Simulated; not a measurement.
# BaTiO3: what the settings do to the optical spectrum, part 2 of 2

Settings are changed, step by step, from a base run on BaTiO3. The cell comes from an older database entry, whose edges can differ from later determinations, mostly by under a per cent.

DFT, PBE, plane-wave PAW, default files, scalar-relativistic, independent-particle optical response without local fields.

So far. Step 4 (Hybrid HSE06): Against “base functional on a coarse mesh, 5×5×5”: ε∞ goes from 6.25 to 4.54 and the least direct gap goes from 2.08 to 3.47 eV, at 123 times that run's time. Step 5 (Functional LDA): ε∞ goes from 6.61 to 6.80, the least direct gap goes from 2.09 to 2.00 eV, the onset goes from 2.09 to 2.01 eV and the main peak goes from 4.15 to 4.10 eV, at about the same cost.

The database entry behind the starting cell differs from later determinations by our own check (c/a about 0.6 % short), so it need not match the best structure at ambient conditions.

In doubt: masses and optical values from hybrid runs of this build are listed as unsure, which bears on optical spectra.

### 6. Functional r2SCAN (continued)

Level of this step: DFT, r2SCAN, plane-wave PAW, default files, scalar-relativistic, independent-particle optical response without local fields.

The runs together, line E ∥ x or y. The Im ε, E ∥ x or y by photon energy; read off at these points:

| photon energy (eV) | base run | functional r2SCAN |
| --- | --- | --- |
| 1.50 | 0 | 0 |
| 2.00 | 0.0905 | 0 |
| 2.50 | 2.17 | 0.362 |
| 3.00 | 4.05 | 2.48 |
| 3.50 | 6.14 | 3.79 |
| 4.00 | 9.02 | 6.21 |
| 4.15 | 9.58 | 6.86 |
| 4.50 | 6.52 | 8.87 |
| 5.00 | 3.83 | 4.42 |
| 5.50 | 2.85 | 3.17 |
| 6.00 | 2.74 | 2.63 |
| 6.50 | 3.76 | 2.40 |
| 7.00 | 4.64 | 3.55 |
| 7.50 | 3.96 | 4.06 |
| 8.00 | 3.75 | 3.28 |
| 8.50 | 4.94 | 2.94 |
| 8.85 | 5.31 | 3.77 |
| 9.00 | 5.04 | 4.15 |
| 9.50 | 3.99 | 4.51 |
| 10.00 | 4.64 | 3.84 |
| 10.50 | 4.45 | 4.21 |
| 11.00 | 3.55 | 4.01 |
| 11.50 | 2.84 | 3.00 |
| 12.00 | 2.64 | 2.79 |
| 12.50 | 1.40 | 2.86 |
| 13.00 | 1.16 | 1.75 |
| 13.50 | 1.03 | 1.17 |
| 14.00 | 0.803 | 0.981 |
| 14.50 | 0.407 | 0.760 |
| 15.00 | 0.494 | 0.657 |
| 15.50 | 1.32 | 0.412 |
| 16.00 | 1.18 | 0.584 |
| 16.50 | 1.35 | 1.12 |
| 17.00 | 2.12 | 1.40 |
| 17.50 | 2.83 | 1.54 |
| 18.00 | 3.93 | 1.95 |
| 18.50 | 4.62 | 2.53 |
| 19.00 | 5.04 | 4.17 |
| 19.40 | 3.41 | 4.73 |
| 19.50 | 3.01 | 4.63 |
| 20.00 | 2.22 | 4.68 |

ε∞ goes from 6.61 to 5.89, the least direct gap goes from 2.09 to 2.44 eV, the onset goes from 2.09 to 2.45 eV and the main peak goes from 4.15 to 4.53 eV, at 1.3 times the base run's time.

### 7. Static response with local fields, r2SCAN

A static field by perturbation theory: the induced potential is included, and the Born charges come with it.

This step: DFT, r2SCAN, plane-wave PAW, default files, scalar-relativistic, static field response by perturbation theory with local fields.

input.yaml

```yaml
crystal:
  lattice:
    - [3.9998, 0.0, 0.0]
    - [0.0, 3.9998, 0.0]
    - [0.0, 0.0, 4.018]
  atoms:
    - { symbol: Ba, position: [0.0, 0.0, 0.0] }
    - { symbol: Ti, position: [0.5, 0.5, 0.49] }
    - { symbol: O, position: [0.0, 0.5, 0.517] }
    - { symbol: O, position: [0.5, 0.0, 0.517] }
    - { symbol: O, position: [0.5, 0.5, 0.019] }
kpoints:
  mp_grid: { grid: [6, 6, 6] }
scf:
  occupations: { method: fixed }
hamiltonian:
  xc: r2scan
  pseudopotentials: { kind: paw }
dielectric: {}
```

Started as:

```
$ dft run input.yaml --threads 4 --pin off --max-ram 8192MiB --backend cpu --events-out ev --progress --plain --runs-dir out
```

Numbers of over 12 decimals in the logs are rounded to 6 here.

What it wrote:

```text
[...]
Crystal: 5 atoms, lattice volume = 64.282 Å³
Basis set: ecut = 500 eV, 1647 PW (Γ), exchange–correlation on 120×120×120 points (64 copies of the dense FFT grid, shifted against one another)
Bands: 25, of which v1, the nominal top of the filled ones, is band 20 counted from 1 (19 counted from 0)
[...]
k-points: 80 of 216 (irreducible under 2 space group operations, time reversal used)
[...]
SCF 1 converged in 10 iterations: F = -10183.806469 eV  dr2 = 6.35e-11
[...]
DFPT response loops at Γ: preconditioner auto → none (the input reference at scf.mixing.eps_inf says where Resta's filter doesn't serve); β = 0.50; Broyden in place of MSR1
[...]
Bands: 21, of which v1, the nominal top of the filled ones, is band 20 counted from 1 (19 counted from 0)
k-points: 18 of 216 (time reversal used)
[...]
SCF 1 converged in 4 iterations: F = -10183.793428 eV  dr2 = 1.54e-8
[...]
SCF converged after 10 iterations
Free energy (F): -10183.806469 eV
[...]
Fermi energy:    9.992037 eV
[...]
ε∞ (high-frequency dielectric tensor):
[...]
solved inside a basis spanned on kpoints, on 6×6×6 k-points, its susceptibility summed on 10×10×10: ε∞ is read to err by 2.3e-2, Z* by 5.8e-2 e (field_mesh: kpoints solves on kpoints); Z* is corrected for what the basis lacks
```

Run time: 34 s. Hardware: 4 threads of Intel Xeon Platinum 8559C (Emerald Rapids), shared host; peak memory 1.5 GiB; 2.1 min of CPU time.

This step gave:

* electronic dielectric constant ε∞, mean over x, y and z (by symmetry where fewer were run): 5.822

ε∞ with local fields:

```
5.93 0.00 0.00
0.00 5.93 0.00
0.00 0.00 5.60
```

Diagonal elements. Born, by row:

| atom | Z*xx (e) | Z*yy (e) | Z*zz (e) |
| --- | --- | --- | --- |
| Ba1 | 2.728 | 2.728 | 2.775 |
| Ti2 | 7.028 | 7.028 | 6.425 |
| O3 | -5.596 | -2.115 | -2.031 |
| O4 | -2.115 | -5.596 | -2.031 |
| O5 | -2.045 | -2.045 | -5.138 |

The principal values of the ε∞ with local fields are 5.60, 5.93 and 5.93.

### 8. Cost and result

Missteps, static runs and runs along another axis are left out of this table.

Times are for 4 threads of Intel Xeon Platinum 8559C (Emerald Rapids), shared host. The series side by side:

| no. | run | electronic dielectric constant ε∞, mean over x, y and z (by symmetry where fewer were run) | least direct gap on the mesh (eV) | time | memory (GiB) |
| --- | --- | --- | --- | --- | --- |
| 1 | spectrum | 6.612 | 2.088 | 19 s | 1.3 |
| 2 | base functional on a coarse mesh, 5×5×5 (k not converged) | 6.246 | 2.079 | 2.2 s | 0.62 |
| 3 | hybrid HSE06 (k not converged) | 4.537 | 3.470 | 4.5 min | 1.8 |
| 4 | functional LDA | 6.801 | 2.002 | 19 s | 1.4 |
| 5 | functional r2SCAN | 5.886 | 2.442 | 26 s | 1.5 |

### 9. Results

| Property | Result |
| --- | --- |
| electronic dielectric constant ε∞, mean over x, y and z (by symmetry where fewer were run) (independent particles) | 6.61 |
| absorption onset, first axis (α over 10⁴ cm⁻¹, or the direct gap if that lies higher) | 2.09 eV |
| main peak of Im epsilon, first axis | 4.15 eV |
| centre of weight of the strongest loss peak in the window, first axis | 13.4 eV |
| photocurrent from vertical transitions in a film 500 nm thick on a perfect mirror (two passes), AM1.5G, no front reflection, all carriers collected | 12.2 mA/cm² |
| electronic dielectric constant ε∞, mean over x, y and z (by symmetry where fewer were run) (static response with local fields, r2SCAN) | 5.82 |

**Reading.** ε∞ moves most in “hybrid HSE06, against base functional on a coarse mesh, 5×5×5” (-27 %), “functional r2SCAN” (-11 %) and “functional LDA” (+3 %). Absorption passes 10⁴ cm⁻¹ from the direct gap on, 2.09 eV, inside the visible range. Across the runs of step 8 the electronic dielectric constant ε∞, mean over x, y and z (by symmetry where fewer were run) runs from 4.54 (hybrid HSE06 (k not converged)) to 6.80 (functional LDA), while the wall time spans a factor of 123. In the base spectrum excitons and phonon-assisted transitions are missing, and so are local fields; PBE gaps are as a rule too small, which pulls the onset down and ε∞ up. In the base run ε includes the program's bounded estimate of what the bands above those summed add. Spin-orbit coupling is left out although heavy atoms are present.

[Logs are printed without paths, hosts, clocks, repeated set-up lines and the standing remarks that a program may print on its own settings, such as how far it seeks lower states.]

[Hosts, paths, dates, database ids (printed as entryN), source tags and the programs' standing remarks are cut or masked in the printed files.]
